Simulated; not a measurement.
**Charge state +2 of V_O (site 2) in B2O3 (Cmc2_1)**

How does the lattice of B2O3 (Cmc2_1) respond to V_O (site 2) at charge +2, and which states lie at the filling edge? The model is a cell of 40 host atoms with 1 O taken out.

Calculated with an electronic-structure code; plane-wave PAW DFT, PBEsol and HSE06; relaxation and single points of a defect supercell at fixed charge in a uniform background.

## Step 1: The structure

The cell holds 39 atoms: 16 B and 23 O. Its edges and angles: a = 6.203 Å, b = 8.851 Å, c = 9.090 Å, α = 40.4°, β = 67.7°, γ = 71.9°. It derives from B2O3 (space group Cmc2_1). Nearest the centre at fractional (0.371, 0.711, 0.499): B3 at 1.50 Å, B10 at 1.51 Å, B6 at 1.51 Å, O22 at 2.37 Å, O38 at 2.39 Å, O37 at 2.39 Å, O35 at 2.40 Å, O32 at 2.40 Å. The cell carries charge +2.

The host's dielectric constants go in as inputs: (3.12, 2.97, 3.02) for the electrons alone, (6.32, 6.24, 6.26) with the ions, from a response run on this crystal (DFPT, PBEsol) at that run's own cell.

The cell's shortest repeat is 6.2 Å.

## Step 2: The atoms on their starting sites, PBEsol

The cell holds 2 electrons fewer than the neutral one, with a uniform background that keeps it neutral on the whole.

The input, qp2.ideal/input.yaml:

```yaml
crystal:
  lattice:
    - [0.0, -4.62425029, -4.13440522]
    - [7.82613652, 0.0, -4.13440522]
    - [7.82613652, -4.62425029, 0.0]
  atoms:
    - { symbol: B, position: [0.05418, 0.378129, 0.287008] }
    - { symbol: B, position: [0.05418, 0.378129, 0.787008] }
    - { symbol: B, position: [0.55418, 0.878129, 0.287008] }
    - { symbol: B, position: [0.55418, 0.878129, 0.787008] }
    - { symbol: B, position: [0.128129, 0.80418, 0.030683] }
    - { symbol: B, position: [0.128129, 0.80418, 0.530683] }
    - { symbol: B, position: [0.628129, 0.30418, 0.030683] }
    - { symbol: B, position: [0.628129, 0.30418, 0.530683] }
    - { symbol: B, position: [0.462992, 0.469317, 0.19582] }
    - { symbol: B, position: [0.462992, 0.469317, 0.69582] }
    - { symbol: B, position: [0.962992, 0.969317, 0.19582] }
    - { symbol: B, position: [0.962992, 0.969317, 0.69582] }
    - { symbol: B, position: [0.219317, 0.212992, 0.121871] }
    - { symbol: B, position: [0.219317, 0.212992, 0.621871] }
    - { symbol: B, position: [0.719317, 0.712992, 0.121871] }
    - { symbol: B, position: [0.719317, 0.712992, 0.621871] }
    - { symbol: O, position: [0.127588, 0.372402, 0.127598] }
    - { symbol: O, position: [0.127588, 0.372402, 0.627598] }
    - { symbol: O, position: [0.627588, 0.872402, 0.127598] }
    - { symbol: O, position: [0.627588, 0.872402, 0.627598] }
    - { symbol: O, position: [0.122402, 0.877588, 0.122412] }
    - { symbol: O, position: [0.122402, 0.877588, 0.622412] }
    - { symbol: O, position: [0.622402, 0.377588, 0.122412] }
    - { symbol: O, position: [0.622402, 0.377588, 0.622412] }
    - { symbol: O, position: [0.460547, 0.120849, 0.169746] }
    - { symbol: O, position: [0.460547, 0.120849, 0.669746] }
    - { symbol: O, position: [0.960547, 0.620849, 0.169746] }
    - { symbol: O, position: [0.960547, 0.620849, 0.669746] }
    - { symbol: O, position: [0.370849, 0.710547, 0.498859] }
    - { symbol: O, position: [0.370849, 0.710547, 0.998859] }
    - { symbol: O, position: [0.870849, 0.210547, 0.498859] }
    - { symbol: O, position: [0.870849, 0.210547, 0.998859] }
    - { symbol: O, position: [0.080254, 0.001141, 0.289453] }
    - { symbol: O, position: [0.080254, 0.001141, 0.789453] }
    - { symbol: O, position: [0.580254, 0.501141, 0.289453] }
    - { symbol: O, position: [0.580254, 0.501141, 0.789453] }
    - { symbol: O, position: [0.251141, 0.330254, 0.379151] }
    - { symbol: O, position: [0.251141, 0.330254, 0.879151] }
    - { symbol: O, position: [0.751141, 0.830254, 0.379151] }
    - { symbol: O, position: [0.751141, 0.830254, 0.879151] }
  supercell: [1, 1, 1]
  defects: [{ vacancy: 28 }]
total_charge: 2
basis:
  ecutwfc: 420
  xc_grid: 2
hamiltonian:
  xc: pbesol
kpoints:
  mp_grid: { grid: [1, 1, 1] }
scf:
  occupations: { method: fermi_dirac, width: 0.01 }
  max_iter: 80
output:
  forces: true
  charged_corrections:
    epsilon: [3.12, 2.97, 3.02]
    static_epsilon: [6.32, 6.24, 6.26]
    defect_position: [0.370849, 0.710547, 0.498859]
  eigenvalues: true
checkpoint:
  write: "../qp2.ideal.run"
  compress: false
  write_wavefunctions: false
  write_every: 100000
```

On the command line:

```sh
$ dft run input.yaml --threads 4 --pin off --max-ram 9420MiB --backend cpu --events-out ev --progress --plain --runs-dir out
```

Numbers of over 12 decimals in the logs are rounded to 6 here.

The log of the run:

```text
[... repeated set-up lines and file paths are left out, and long positions are rounded to six places ...]
Engine: dft, aarch64-unknown-linux-gnu
Pseudopotentials: kind: paw
Pseudopotential: B, paw, valence charge 3, recommended cutoff 420 eV (normal), B.paw
Pseudopotential: O, paw, valence charge 6, recommended cutoff 420 eV (normal), O.paw
Functional definition: PBEsol
  exchange = pbesol_x
  correlation = pbesol_c
Crystal: 39 atoms, lattice volume = 299.248 Å³
Basis set: ecut = 420 eV, 5865 PW (Γ), exchange–correlation on 90×120×128 points (8 copies of the dense FFT grid, shifted against one another)
Bands: 131, of which v1, the nominal top of the filled ones, is band 92 counted from 1 (91 counted from 0)
Symmetry: 1 space group operations
Space group: P1 (ITA 1), of the structure as read, at distance tolerance 6.7e-5 Å
k-points: 1
Non-local potential: B, projectors of the file, l = 0: 2, l = 1: 2, l = 2: 1
Non-local potential: O, projectors of the file, l = 0: 2, l = 1: 2, l = 2: 1
PAW form: soft (Blöchl's): semilocal exchange-correlation on the pseudo side does not see the compensation charge
PAW frozen core: B, regenerated for the run's functional, and the local potential with it (the file was generated under x = pbe(κ = 0.804, μ = 0.219515), c = pbe(β = 0.066725))
PAW frozen core: O, regenerated for the run's functional, and the local potential with it (the file was generated under x = pbe(κ = 0.804, μ = 0.219515), c = pbe(β = 0.066725))
PAW one-centre angular grid: B, 110 points (default); XC on 64 Gauss nodes
PAW one-centre angular grid: O, 110 points (default); XC on 64 Gauss nodes
Initial density: superposition of atomic densities (neutral atoms scaled as one to the charged cell's electrons: chi_scale 0, normalization atom), corrected by the library's trained network
Initial wavefunctions: pseudopotential atomic-orbital guess
Functional: x = pbesol(κ = 0.804, μ = 0.123457), c = pbesol(β = 0.046)
SCF iter   1: F=—  HF=-15388.089143 eV  |F-HF|=—  |Δ(HF+E_count)|=         —  Δρ=2.60e-2  dr2=5.21e0  ethr=1.77e-3  ⟨swp⟩=6.0  Hψ=571  notcnv=0  defer=7
preconditioner: auto → Resta (q_TF=auto, 2.516 Å⁻¹)  ε∞=3.4  [insulator: Δε(μ)=1.753 eV  Ē_g=18.872 eV  σ=0.010 eV  W_gap=1.00  n_scr=86 (ndim 8)  ℏωp=29.1 eV  f_vac=0.040  D(μ)=0.00/eV (n_scr^D=0)  ε∞_Penn≈3.4]
SCF iter   2: F=—  HF=-15386.820841 eV  |F-HF|=—  |Δ(HF+E_count)|=    1.27e0  Δρ=1.16e-2  dr2=5.36e-1  ethr=1.77e-3  ⟨swp⟩=4.0  Hψ=228  notcnv=0  defer=34
SCF iter   3: F=—  HF=-15386.672276 eV  |F-HF|=—  |Δ(HF+E_count)|=   1.49e-1  Δρ=5.57e-3  dr2=8.03e-2  ethr=2.91e-4  ⟨swp⟩=3.0  Hψ=161  notcnv=0  defer=9
automatic band count: iteration 3 solves 106 bands in place of 131: the levels show a gap, and the empty bands left out lie too high to hold charge; the band table lists the bands solved (type scf.n_extra_bands for more)
SCF iter   4: F=—  HF=-15386.655001 eV  |F-HF|=—  |Δ(HF+E_count)|=   1.73e-2  Δρ=3.16e-3  dr2=3.31e-2  ethr=4.36e-5  ⟨swp⟩=3.0  Hψ=198  notcnv=0  defer=9
SCF iter   5: F=—  HF=-15386.650263 eV  |F-HF|=—  |Δ(HF+E_count)|=   4.74e-3  Δρ=1.76e-3  dr2=1.00e-2  ethr=1.80e-5  ⟨swp⟩=3.0  Hψ=185  notcnv=0  defer=9
SCF iter   6: F=—  HF=-15386.649392 eV  |F-HF|=—  |Δ(HF+E_count)|=   8.71e-4  Δρ=6.99e-4  dr2=1.82e-3  ethr=5.45e-6  ⟨swp⟩=2.0  Hψ=175  notcnv=0  defer=9
SCF iter   7: F=—  HF=-15386.649317 eV  |F-HF|=—  |Δ(HF+E_count)|=   7.49e-5  Δρ=2.71e-4  dr2=2.36e-4  ethr=9.88e-7  ⟨swp⟩=3.0  Hψ=180  notcnv=0  defer=9
SCF iter   8: F=—  HF=-15386.649411 eV  |F-HF|=—  |Δ(HF+E_count)|=   9.37e-5  Δρ=2.02e-4  dr2=1.21e-4  ethr=1.28e-7  ⟨swp⟩=2.0  Hψ=170  notcnv=0  defer=9
SCF iter   9: F=—  HF=-15386.649427 eV  |F-HF|=—  |Δ(HF+E_count)|=   1.63e-5  Δρ=5.75e-5  dr2=1.29e-5  ethr=6.56e-8  ⟨swp⟩=2.0  Hψ=169  notcnv=0  defer=9
SCF iter  10: F=—  HF=-15386.649526 eV  |F-HF|=—  |Δ(HF+E_count)|=   9.84e-5  Δρ=2.66e-5  dr2=2.01e-6  ethr=6.99e-9  ⟨swp⟩=2.0  Hψ=136  notcnv=0  defer=9
SCF iter  11: F=—  HF=-15386.649528 eV  |F-HF|=—  |Δ(HF+E_count)|=   1.79e-6  Δρ=1.48e-5  dr2=7.32e-7  ethr=1.09e-9  ⟨swp⟩=2.0  Hψ=168  notcnv=0  defer=9
SCF iter  12: F=—  HF=-15386.649528 eV  |F-HF|=—  |Δ(HF+E_count)|=   1.19e-7  Δρ=7.11e-6  dr2=1.22e-7  ethr=3.98e-10  ⟨swp⟩=2.0  Hψ=168  notcnv=0  defer=9
SCF iter  13: F=-15386.649528 eV  HF=-15386.649528 eV  |F-HF|=7.15e-9  |Δ(HF+E_count)|=   3.45e-8  Δρ=2.43e-6  dr2=1.30e-8  ethr=5.43e-11  ⟨swp⟩=13.0  Hψ=439  notcnv=0
SCF 1 converged in 13 iterations: F = -15386.649528 eV  dr2 = 1.30e-8
  greatest PAW one-centre occupation: 0.865 electrons in one spin orbital (limit 2), on the O atom at site 23 (counted from 0), in its partial waves of l = 0
SCF converged after 13 iterations
Free energy (F): -15386.649528 eV
Harris-Foulkes:  -15386.649528 eV  (|F-HF|=7.15e-9)
Internal energy: -15386.649503 eV  (E = F + TS)
E sigma→0 (E₀):  -15386.649515 eV
Entropy (-TS):   -0.000025 eV (-0.001 meV/atom)
Fermi energy:    5.578342 eV
--- Per-component energies (eV) ---
  E_band       = -486.647767
  E_kinetic    = 4813.325426
  E_local      = -9627.686650  (includes V_loc(G=0)·N_el)
  E_nonlocal   = 1291.327657
  E_hartree    = 3321.561008
  E_xc         = -2155.721848
  E_vxc        = -2719.609735  (∫ρ·V_xc dr)
  E_paw        = -4730.698264  (= ΣΔE_a)
  E_vpaw       = -887.182713  (= ΣTr[D̂ρ^β])
  E_aug_tail   = 0.058816  (compensation charges beyond the density's cutoff)
  E_ewald      = -8299.862645
  E_core_change = 1.046997  (= ΣΔE_core)
  E_smearing   = -0.000025  (= −TS)
  E_closure    = 0.000000  (closes the sum)
  E_deformation_potential = 29.753077  (in the stress; not in F)
  Σ components = -15386.649528   (vs F -15386.649528, Δ=0.00e0)
--- Forces (eV/Å), atoms counted from 1 ---
  atom   1  B      0.70689893    -0.25671511    -0.19500925
  atom   2  B     -0.79906873     0.49696917     0.59851432
  atom   3  B     -1.24284207     0.33769749    -4.83738476
  [... 2 atoms left out ...]
  atom   6  B      3.70117845     3.01181544     1.98025468
  [... 3 atoms left out ...]
  atom  10  B     -1.17963615    -4.63252217     1.78581825
  [... 11 atoms left out ...]
  atom  22  O     -4.16928400    -0.29369369    -0.03883565
  [... 1 atom left out ...]
  atom  24  O      2.55855728     1.68169995    -0.64739440
  atom  25  O     -0.51183546    -0.45906124     1.61796586
  [... 6 atoms left out ...]
  atom  32  O     -0.19514988    -1.97251536     0.03409919
  [... 2 atoms left out ...]
  atom  35  O     -0.64382090     2.12250984    -0.11514841
  [... 1 atom left out ...]
  atom  37  O     -0.11133289     0.73550065    -1.89676360
  atom  38  O      0.09603977     0.66724451     2.12823867
  [... 1 atom left out ...]
  max |Σ_I F_I| component: 6.06e-5 eV/Å
--- Charged-cell corrections in eV (Makov–Payne, q = +2.000 e, ε = [3.120, 2.970, 3.020] of the electrons, [6.320, 6.240, 6.260] with the ions) ---
  F (periodic)     = -15386.649528  (uncorrected; the corrections below are reported, never added to it)
  E_corr1          = +3.971866  (monopole, q²α_M/2ε̄L, of the cell on which ε is isotropic)
  F Makov-Payne    = n/a  (the rows are of the electrons' constant alone; dft place-levels tells what screens the charge)
  no potential alignment in this run, which stands beside a crystal: run the host's input off dft write-host-input, and read the two finished runs by dft place-levels (neither reads a slab, a wire or a sheet, whose cell leaves a vacuum)
--- Band table (eV) ---
  k-point 0: bands = ["-16.4972", "-15.7966", "-14.9756", "-14.8743", [... 98 left out ...] "15.2485", "15.3448", "15.5079", "15.5903"]
```

It took 2.7 s on 4 threads of Arm Neoverse V1, shared host; peak memory 0.45 GiB; 7.5 s of CPU time.

In the SCF lines HF is the Harris–Foulkes energy and dr2 the Hartree energy of the density residual, in eV; the loop may stop once dr2 is under the threshold and the program's other checks hold. Hψ counts applications of the Hamiltonian.

(Continued in part 2 of 3.)

[Logs are printed without paths, hosts, clocks, repeated set-up lines and the standing remarks that a program may print on its own settings, such as how far it seeks lower states.]

[Hosts, paths, dates, database ids (printed as entryN), source tags and the programs' standing remarks are cut or masked in the printed files.]

[A defect's name tells the site on which it was built; relaxed atoms can leave that site.]

[For some hosts the program warned that the k-mesh of the response run may be too coarse for force constants and the static dielectric constant; such warnings are not shown here.]
